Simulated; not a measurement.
# SiO2 (P3_121): the host for defect calculations

Aim: the runs on the perfect crystal SiO2 (P3_121) that a defect calculation needs first.

Calculated with an electronic-structure code; plane-wave PAW DFT, PBEsol; relaxation of the defect-free supercell in its symmetry; PAW set soft_1, in the first sound run; inputs show where later runs differ.

## Step 1: Set-up

It takes space group P3_121 (No. 152, trigonal). Conventional cell: a = 4.948 Å, b = 4.948 Å, c = 5.441 Å, α = 90.00°, β = 90.00°, γ = 120.00°. Nearest to Si lie 4 O at 1.62 Å. O has 2 Si at 1.62 Å nearest. Nearest to O lie 2 Si at 1.62 Å. Nearest to O lie 2 Si at 1.62 Å. Farther neighbours and most contacts between anions are not listed.

## Step 2: Defect free supercell relaxed in its symmetry

This cell, the one that will hold the defects, is built from the relaxed host. Its coarser k-points can move the atoms a little, so it is relaxed from the symmetric sites, as the reference for the test of stability.

pristine.symmetric/input.yaml reads:

```yaml
crystal:
  lattice:
    - [-2.4742015218, 4.2854427439, 5.4413215853]
    - [4.9484030435, 0.0, 5.4413215853]
    - [4.9484030435, 8.5708854877, 0.0]
  atoms:
    - { symbol: Si, position: [0.0, 0.0, 0.2648580207] }
    - { symbol: Si, position: [0.5, 0.5, 0.0148580206] }
    - { symbol: Si, position: [0.0684753127, 0.598191354, 0.200904323] }
    - { symbol: Si, position: [0.5684753127, 0.098191354, 0.450904323] }
    - { symbol: Si, position: [0.4315246873, 0.901808646, 0.2842376564] }
    - { symbol: Si, position: [0.9315246873, 0.401808646, 0.0342376564] }
    - { symbol: O, position: [0.4653950339, 0.3199925218, 0.4735454913] }
    - { symbol: O, position: [0.9653950339, 0.8199925218, 0.2235454913] }
    - { symbol: O, position: [0.1929021967, 0.9258186923, 0.3308476456] }
    - { symbol: O, position: [0.6929021967, 0.4258186923, 0.0808476456] }
    - { symbol: O, position: [0.0197841029, 0.4322701194, 0.3565661963] }
    - { symbol: O, position: [0.5197841029, 0.9322701194, 0.1065661964] }
    - { symbol: O, position: [0.0346049661, 0.1800074782, 0.1162392691] }
    - { symbol: O, position: [0.5346049661, 0.6800074782, 0.3662392691] }
    - { symbol: O, position: [0.4802158971, 0.0677298806, 0.3325933075] }
    - { symbol: O, position: [0.9802158971, 0.5677298806, 0.0825933075] }
    - { symbol: O, position: [0.3070978033, 0.5741813077, 0.1402080901] }
    - { symbol: O, position: [0.8070978033, 0.0741813077, 0.3902080901] }
    - { symbol: Si, position: [0.0, 0.0, 0.7648580206] }
    - { symbol: Si, position: [0.5, 0.5, 0.5148580206] }
    - { symbol: Si, position: [0.0684753127, 0.598191354, 0.700904323] }
    - { symbol: Si, position: [0.5684753127, 0.098191354, 0.950904323] }
    - { symbol: Si, position: [0.4315246873, 0.901808646, 0.7842376564] }
    - { symbol: Si, position: [0.9315246873, 0.401808646, 0.5342376564] }
    - { symbol: O, position: [0.4653950339, 0.3199925218, 0.9735454913] }
    - { symbol: O, position: [0.9653950339, 0.8199925218, 0.7235454913] }
    - { symbol: O, position: [0.1929021967, 0.9258186923, 0.8308476456] }
    - { symbol: O, position: [0.6929021967, 0.4258186923, 0.5808476456] }
    - { symbol: O, position: [0.0197841029, 0.4322701194, 0.8565661964] }
    - { symbol: O, position: [0.5197841029, 0.9322701194, 0.6065661964] }
    - { symbol: O, position: [0.0346049661, 0.1800074782, 0.6162392691] }
    - { symbol: O, position: [0.5346049661, 0.6800074782, 0.8662392691] }
    - { symbol: O, position: [0.4802158971, 0.0677298806, 0.8325933075] }
    - { symbol: O, position: [0.9802158971, 0.5677298806, 0.5825933075] }
    - { symbol: O, position: [0.3070978033, 0.5741813077, 0.6402080901] }
    - { symbol: O, position: [0.8070978033, 0.0741813077, 0.8902080901] }
basis:
  ecutwfc: 420
  xc_grid: 2
hamiltonian:
  xc: pbesol
  pseudopotentials: { kind: paw, paw: { folder: soft_1 }, xc_functional: pbe }
kpoints:
  mp_grid: { grid: [1, 1, 1] }
scf:
  occupations: { method: fermi_dirac, width: 0.01 }
  max_iter: 100
  lower_state_search: "off"
output:
  forces: true
relax:
  f_tol: 0.015
  max_steps: 60
  escape_saddle: false
checkpoint:
  write: "../pristine.symmetric.run"
  compress: false
  write_wavefunctions: false
  write_every: 100000
```

On the command line:

```bash
$ dft run input.yaml --threads 8 --pin off --max-ram 18841MiB --backend cpu --events-out ev --progress --plain --runs-dir out
```

Numbers of over 12 decimals in the logs are rounded to 6 here.

The log of the run:

```text
[... repeated set-up lines and file paths are left out, and long positions are rounded to six places ...]
Engine: dft, aarch64-unknown-linux-gnu
Pseudopotentials: kind: paw
Pseudopotential: Si, paw, valence charge 4, recommended cutoff 420 eV (normal), soft_1/Si.paw
Pseudopotential: O, paw, valence charge 6, recommended cutoff 420 eV (normal), soft_1/O.paw
Functional definition: PBEsol
  exchange = pbesol_x
  correlation = pbesol_c
Crystal: 36 atoms, lattice volume = 461.557 Å³
Basis set: ecut = 420 eV, 8991 PW (Γ), exchange–correlation on 100×100×144 points (8 copies of the dense FFT grid, shifted against one another)
Bands: 132, of which v1, the nominal top of the filled ones, is band 96 counted from 1 (95 counted from 0)
Symmetry: 4 space group operations
Space group: P3121 (ITA 152), of the structure as read, at distance tolerance 7.7e-5 Å
k-points: 1
Non-local potential: Si, projectors of the file, l = 0: 2, l = 1: 2, l = 2: 1
Non-local potential: O, projectors of the file, l = 0: 2, l = 1: 2, l = 2: 1
PAW form: soft (Blöchl's): semilocal exchange-correlation on the pseudo side does not see the compensation charge
PAW frozen core: Si, regenerated for the run's functional, and the local potential with it (the file was generated under x = pbe(κ = 0.804, μ = 0.219515), c = pbe(β = 0.066725))
PAW frozen core: O, regenerated for the run's functional, and the local potential with it (the file was generated under x = pbe(κ = 0.804, μ = 0.219515), c = pbe(β = 0.066725))
PAW one-centre angular grid: Si, 110 points (default); XC on 64 Gauss nodes
PAW one-centre angular grid: O, 110 points (default); XC on 64 Gauss nodes
Initial density: superposition of atomic densities (chi_scale 0.1, normalization cell, long waves kept (reshape's long-wave potential 0.01 eV rms))
Initial wavefunctions: pseudopotential atomic-orbital guess
Functional: x = pbesol(κ = 0.804, μ = 0.123457), c = pbesol(β = 0.046)
SCF iter   1: F=—  HF=-20976.660508 eV  |F-HF|=—  |Δ(HF+E_count)|=         —  Δρ=1.22e-1  dr2=6.22e1  ethr=3.10e-3  ⟨swp⟩=6.0  Hψ=591  notcnv=0  defer=8
preconditioner: auto → Resta (q_TF=auto, 2.357 Å⁻¹)  ε∞=2.8  [insulator: Δε(μ)=7.114 eV  Ē_g=17.818 eV  σ=0.010 eV  W_gap=1.00  n_scr=102 (ndim 8)  ℏωp=23.9 eV  f_vac=0.005  D(μ)=0.00/eV (n_scr^D=0)  ε∞_Penn≈2.8]
SCF iter   2: F=—  HF=-20959.723122 eV  |F-HF|=—  |Δ(HF+E_count)|=    1.69e1  Δρ=4.26e-2  dr2=3.50e0  ethr=3.10e-3  ⟨swp⟩=4.0  Hψ=326  notcnv=0  defer=32
SCF iter   3: F=—  HF=-20959.321256 eV  |F-HF|=—  |Δ(HF+E_count)|=   4.02e-1  Δρ=2.06e-2  dr2=1.07e0  ethr=1.82e-3  ⟨swp⟩=2.0  Hψ=104  notcnv=0  defer=32
SCF iter   4: F=—  HF=-20959.312488 eV  |F-HF|=—  |Δ(HF+E_count)|=   8.77e-3  Δρ=1.58e-3  dr2=1.06e-2  ethr=5.60e-4  ⟨swp⟩=3.0  Hψ=199  notcnv=0  defer=32
SCF iter   5: F=—  HF=-20959.331040 eV  |F-HF|=—  |Δ(HF+E_count)|=   1.86e-2  Δρ=5.02e-4  dr2=1.03e-3  ethr=5.50e-6  ⟨swp⟩=3.0  Hψ=204  notcnv=0  defer=32
SCF iter   6: F=—  HF=-20959.332202 eV  |F-HF|=—  |Δ(HF+E_count)|=   1.16e-3  Δρ=2.51e-4  dr2=2.28e-4  ethr=5.36e-7  ⟨swp⟩=2.0  Hψ=210  notcnv=0  defer=32
SCF iter   7: F=—  HF=-20959.332240 eV  |F-HF|=—  |Δ(HF+E_count)|=   3.88e-5  Δρ=7.93e-5  dr2=2.52e-5  ethr=1.19e-7  ⟨swp⟩=2.0  Hψ=190  notcnv=0  defer=32
SCF iter   8: F=-20959.332271 eV  HF=-20959.332269 eV  |F-HF|=2.04e-6  |Δ(HF+E_count)|=   2.91e-5  Δρ=1.40e-5  dr2=9.19e-7  ethr=2.93e-9  ⟨swp⟩=5.0  Hψ=491  notcnv=0
SCF 1 converged in 8 iterations: F = -20959.332271 eV  dr2 = 9.19e-7
  greatest PAW one-centre occupation: 0.858 electrons in one spin orbital (limit 2), on the O atom at site 29 (counted from 0), in its partial waves of l = 0
relax step   1: F+E_penalty+E_count = -20959.33227146 eV  Δ(F+E_penalty+E_count) = +0.000e0 eV  max|allowed force component| = 7.390e-2 eV/Å  Δτ_max = 0.0000 Å  (8 SCF iters, dr2 threshold 5.63e-6 eV, accepted)
[... the SCF cycles and remarks between the steps are left out from here to the last step ...]
relax step   2: F+E_penalty+E_count = -20959.33385386 eV  Δ(F+E_penalty+E_count) = -1.582e-3 eV  max|allowed force component| = 5.857e-2 eV/Å  Δτ_max = 0.0021 Å  (4 SCF iters, dr2 threshold 3.41e-7 eV, accepted)
relax step   3: F+E_penalty+E_count = -20959.33732363 eV  Δ(F+E_penalty+E_count) = -3.470e-3 eV  max|allowed force component| = 2.656e-2 eV/Å  Δτ_max = 0.0110 Å  (7 SCF iters, accepted)
relax step   4: F+E_penalty+E_count = -20959.33774005 eV  Δ(F+E_penalty+E_count) = -4.164e-4 eV  max|allowed force component| = 2.051e-2 eV/Å  Δτ_max = 0.0033 Å  (5 SCF iters, accepted)
relax step   5: F+E_penalty+E_count = -20959.33550478 eV  Δ(F+E_penalty+E_count) = +2.235e-3 eV  max|allowed force component| = 3.934e-2 eV/Å  Δτ_max = 0.0213 Å  (8 SCF iters, rejected (line search))
SCF iter   1: F=—  HF=-20959.340764 eV  |F-HF|=—  |Δ(HF+E_count)|=         —  Δρ=1.46e-3  dr2=8.10e-3  ethr=3.86e-5  ⟨swp⟩=3.0  Hψ=359  notcnv=0  defer=32
SCF iter   2: F=—  HF=-20959.338279 eV  |F-HF|=—  |Δ(HF+E_count)|=   2.49e-3  Δρ=7.26e-4  dr2=2.00e-3  ethr=4.22e-6  ⟨swp⟩=2.0  Hψ=219  notcnv=0  defer=32
SCF iter   3: F=—  HF=-20959.337645 eV  |F-HF|=—  |Δ(HF+E_count)|=   6.34e-4  Δρ=1.67e-4  dr2=9.67e-5  ethr=1.04e-6  ⟨swp⟩=2.0  Hψ=172  notcnv=0  defer=32
SCF iter   4: F=—  HF=-20959.338261 eV  |F-HF|=—  |Δ(HF+E_count)|=   6.16e-4  Δρ=6.71e-5  dr2=1.48e-5  ethr=5.04e-8  ⟨swp⟩=2.0  Hψ=190  notcnv=0  defer=32
SCF iter   5: F=—  HF=-20959.338261 eV  |F-HF|=—  |Δ(HF+E_count)|=   3.75e-7  Δρ=1.49e-5  dr2=1.01e-6  ethr=7.69e-9  ⟨swp⟩=2.0  Hψ=167  notcnv=0  defer=32
SCF iter   6: F=—  HF=-20959.338262 eV  |F-HF|=—  |Δ(HF+E_count)|=   7.63e-7  Δρ=9.11e-6  dr2=2.83e-7  ethr=5.27e-10  ⟨swp⟩=2.0  Hψ=192  notcnv=0  defer=32
SCF iter   7: F=-20959.338262 eV  HF=-20959.338262 eV  |F-HF|=1.17e-8  |Δ(HF+E_count)|=   1.92e-8  Δρ=1.36e-6  dr2=7.80e-9  ethr=5.21e-11  ⟨swp⟩=5.0  Hψ=478  notcnv=0
SCF 6 converged in 7 iterations: F = -20959.338262 eV  dr2 = 7.80e-9
relax step   6: F+E_penalty+E_count = -20959.33826229 eV  Δ(F+E_penalty+E_count) = -5.222e-4 eV  max|allowed force component| = 1.141e-2 eV/Å  Δτ_max = 0.0072 Å  (7 SCF iters, accepted)
SCF converged after 7 iterations
Free energy (F): -20959.338262 eV
Harris-Foulkes:  -20959.338262 eV  (|F-HF|=1.17e-8)
Internal energy: -20959.338262 eV  (E = F + TS)
E sigma→0 (E₀):  -20959.338262 eV
Fermi energy:    5.038592 eV
--- Per-component energies (eV) ---
  E_band       = -866.621951
  E_kinetic    = 4647.055397
  E_local      = -11757.640676  (includes V_loc(G=0)·N_el)
  E_nonlocal   = 1530.155117
  E_hartree    = 4286.851644
  E_xc         = -2379.471154
  E_vxc        = -2766.145070  (∫ρ·V_xc dr)
  E_paw        = -9768.147155  (= ΣΔE_a)
  E_vpaw       = -1093.771633  (= ΣTr[D̂ρ^β])
  E_aug_tail   = 0.020072  (compensation charges beyond the density's cutoff)
  E_ewald      = -7519.387145
  E_core_change = 1.225638  (= ΣΔE_core)
  E_smearing   = -0.000000  (= −TS)
  E_closure    = 0.000000  (closes the sum)
  Σ components = -20959.338262   (vs F -20959.338262, Δ=0.00e0)
--- Forces (eV/Å), atoms counted from 1 ---
  atom   1  Si     0.00538993    -0.00400899    -0.01141436
  atom   2  Si     0.00538993    -0.00400899    -0.01141436
  atom   3  Si    -0.00901800     0.00420155     0.00353422
  atom   4  Si    -0.00901800     0.00420155     0.00353422
  atom   5  Si     0.00139241     0.00242984    -0.00156119
  atom   6  Si     0.00139241     0.00242984    -0.00156119
  atom   7  O      0.00655637     0.00077340     0.00344218
  atom   8  O      0.00655637     0.00077340     0.00344218
  atom   9  O     -0.00187741     0.00757998     0.01103335
  atom  10  O     -0.00187741     0.00757998     0.01103335
  atom  11  O     -0.00244396    -0.00470757     0.00151922
  atom  12  O     -0.00244396    -0.00470757     0.00151922
  atom  13  O     -0.00147970    -0.00248848     0.00490752
  atom  14  O     -0.00147970    -0.00248848     0.00490752
  atom  15  O      0.00040015    -0.00015229    -0.00720193
  atom  16  O      0.00040015    -0.00015229    -0.00720193
  atom  17  O      0.00107889    -0.00362732    -0.00425870
  atom  18  O      0.00107889    -0.00362732    -0.00425870
  atom  19  Si     0.00538993    -0.00400899    -0.01141436
  atom  20  Si     0.00538993    -0.00400899    -0.01141436
  atom  21  Si    -0.00901800     0.00420155     0.00353422
  atom  22  Si    -0.00901800     0.00420155     0.00353422
  atom  23  Si     0.00139241     0.00242984    -0.00156119
  atom  24  Si     0.00139241     0.00242984    -0.00156119
  atom  25  O      0.00655637     0.00077340     0.00344218
  atom  26  O      0.00655637     0.00077340     0.00344218
  atom  27  O     -0.00187741     0.00757998     0.01103335
  atom  28  O     -0.00187741     0.00757998     0.01103335
  atom  29  O     -0.00244396    -0.00470757     0.00151922
  atom  30  O     -0.00244396    -0.00470757     0.00151922
  atom  31  O     -0.00147970    -0.00248848     0.00490752
  atom  32  O     -0.00147970    -0.00248848     0.00490752
  atom  33  O      0.00040015    -0.00015229    -0.00720193
  atom  34  O      0.00040015    -0.00015229    -0.00720193
  atom  35  O      0.00107889    -0.00362732    -0.00425870
  atom  36  O      0.00107889    -0.00362732    -0.00425870
  max |Σ_I F_I| component: 5.27e-6 eV/Å
--- Relaxed structure (6 steps of the walk, 5 accepted, 0 SCFs on fresh bases) ---
  F+E_penalty+E_count = -20959.33826229 eV   max|allowed force component| = 1.141e-2 eV/Å
  atoms:
    - { symbol: Si, position: [-0.000533, 0.000197, 0.264721] }
    - { symbol: Si, position: [0.499467, 0.500197, 0.014721] }
    - { symbol: Si, position: [0.068681, 0.598331, 0.201096] }
    - { symbol: Si, position: [0.568681, 0.098331, 0.451096] }
    - { symbol: Si, position: [0.431678, 0.901879, 0.284111] }
    - { symbol: Si, position: [0.931678, 0.401879, 0.034111] }
    - { symbol: O, position: [0.464205, 0.318941, 0.475546] }
    - { symbol: O, position: [0.964205, 0.818941, 0.225546] }
    - { symbol: O, position: [0.193444, 0.925336, 0.329210] }
    - { symbol: O, position: [0.693444, 0.425336, 0.079210] }
    - { symbol: O, position: [0.021988, 0.431914, 0.356736] }
    - { symbol: O, position: [0.521988, 0.931914, 0.106736] }
    - { symbol: O, position: [0.033549, 0.179332, 0.115609] }
    - { symbol: O, position: [0.533549, 0.679332, 0.365609] }
    - { symbol: O, position: [0.479858, 0.067557, 0.333184] }
    - { symbol: O, position: [0.979858, 0.567557, 0.083184] }
    - { symbol: O, position: [0.307130, 0.576513, 0.139788] }
    - { symbol: O, position: [0.807130, 0.076513, 0.389788] }
    - { symbol: Si, position: [-0.000533, 0.000197, 0.764721] }
    - { symbol: Si, position: [0.499467, 0.500197, 0.514721] }
    - { symbol: Si, position: [0.068681, 0.598331, 0.701096] }
    - { symbol: Si, position: [0.568681, 0.098331, 0.951096] }
    - { symbol: Si, position: [0.431678, 0.901879, 0.784111] }
    - { symbol: Si, position: [0.931678, 0.401879, 0.534111] }
    - { symbol: O, position: [0.464205, 0.318941, 0.975546] }
    - { symbol: O, position: [0.964205, 0.818941, 0.725546] }
    - { symbol: O, position: [0.193444, 0.925336, 0.829210] }
    - { symbol: O, position: [0.693444, 0.425336, 0.579210] }
    - { symbol: O, position: [0.021988, 0.431914, 0.856736] }
    - { symbol: O, position: [0.521988, 0.931914, 0.606736] }
    - { symbol: O, position: [0.033549, 0.179332, 0.615609] }
    - { symbol: O, position: [0.533549, 0.679332, 0.865609] }
    - { symbol: O, position: [0.479858, 0.067557, 0.833184] }
    - { symbol: O, position: [0.979858, 0.567557, 0.583184] }
    - { symbol: O, position: [0.307130, 0.576513, 0.639788] }
    - { symbol: O, position: [0.807130, 0.076513, 0.889788] }
```

It took 3.5 s on 8 threads of Arm Neoverse V2, shared host; peak memory 0.52 GiB; 22 s of CPU time.

The steps of the relaxation:

| step | energy less that of the first step (eV) | largest force component (eV/Å) |
| --- | --- | --- |
| 1 | 0.0000 | 0.0739 |
| 2 | -0.0016 | 0.0586 |
| 3 | -0.0051 | 0.0266 |
| 4 | -0.0055 | 0.0205 |
| 5 | -0.0032 | 0.0393 |
| 6 | -0.0060 | 0.0114 |

Relaxation step 5 was tried and not accepted.

Forces are held to the 4 operations that the run works with; a distortion that breaks them can't arise in this run.

The atoms that moved most (Å):

| atom | dx | dy | dz | length |
| --- | --- | --- | --- | --- |
| O26 | 0.008 | 0.012 | -0.012 | 0.019 |
| O8 | 0.008 | 0.012 | -0.012 | 0.019 |
| O25 | 0.008 | 0.012 | -0.012 | 0.019 |
| O7 | 0.008 | 0.012 | -0.012 | 0.019 |
| O10 | -0.012 | -0.012 | 0.000 | 0.017 |
| O9 | -0.012 | -0.012 | 0.000 | 0.017 |
| O28 | -0.012 | -0.012 | 0.000 | 0.017 |
| O27 | -0.012 | -0.012 | 0.000 | 0.017 |

The relaxed structure:

```xyz
36
Lattice="-2.4742 4.2854 5.4413 4.9484 0.0000 5.4413 4.9484 8.5709 0.0000" Properties=species:S:1:pos:R:3 pbc="T T T"
Si    1.3122    2.2666   -0.0018
Si    1.3122    2.2666    5.4395
Si    3.7860    2.0179    3.6294
Si    1.3118    6.3033    3.6294
Si    4.8007    4.2850    7.2563
Si   -0.1477    4.2850    7.2563
O     2.7829    6.0652    4.2614
O     2.7829    6.0652    9.7027
O     5.7294    3.6506    6.0876
O     0.7810    3.6506    6.0876
O     3.8482    3.1518    2.4698
O     3.8482    3.1518    7.9111
O     1.3765    1.1346    1.1584
O     3.8507    5.4201    6.5997
O     0.7958    4.9121    2.9787
O     0.7958    4.9121    8.4200
O     2.7846    2.5143    4.8082
O     0.3104    6.7997    4.8082
Si    3.7864    6.5521   -0.0018
Si    3.7864    6.5521    5.4395
Si    6.2602    6.3033    3.6294
Si    3.7860   10.5888    3.6294
Si    7.2749    8.5705    7.2563
Si    2.3265    8.5705    7.2563
O     5.2571   10.3506    4.2614
O     5.2571   10.3506    9.7027
O     8.2036    7.9361    6.0876
O     3.2552    7.9361    6.0876
O     6.3224    7.4372    2.4698
O     6.3224    7.4372    7.9111
O     3.8507    5.4201    1.1584
O     6.3249    9.7055    6.5997
O     3.2700    9.1975    2.9787
O     3.2700    9.1975    8.4200
O     5.2588    6.7997    4.8082
O     2.7846   11.0852    4.8082
```

[end of part 1 of 2]

[Logs are printed without paths, hosts, clocks, repeated set-up lines and the standing remarks that a program may print on its own settings, such as how far it seeks lower states.]

[Hosts, paths, dates, database ids (printed as entryN), source tags and the programs' standing remarks are cut or masked in the printed files.]

[Runs of the host that timed out are not shown.]

[For some hosts the program warned that the k-mesh of the response run may be too coarse for force constants and the static dielectric constant; such warnings are not always shown.]
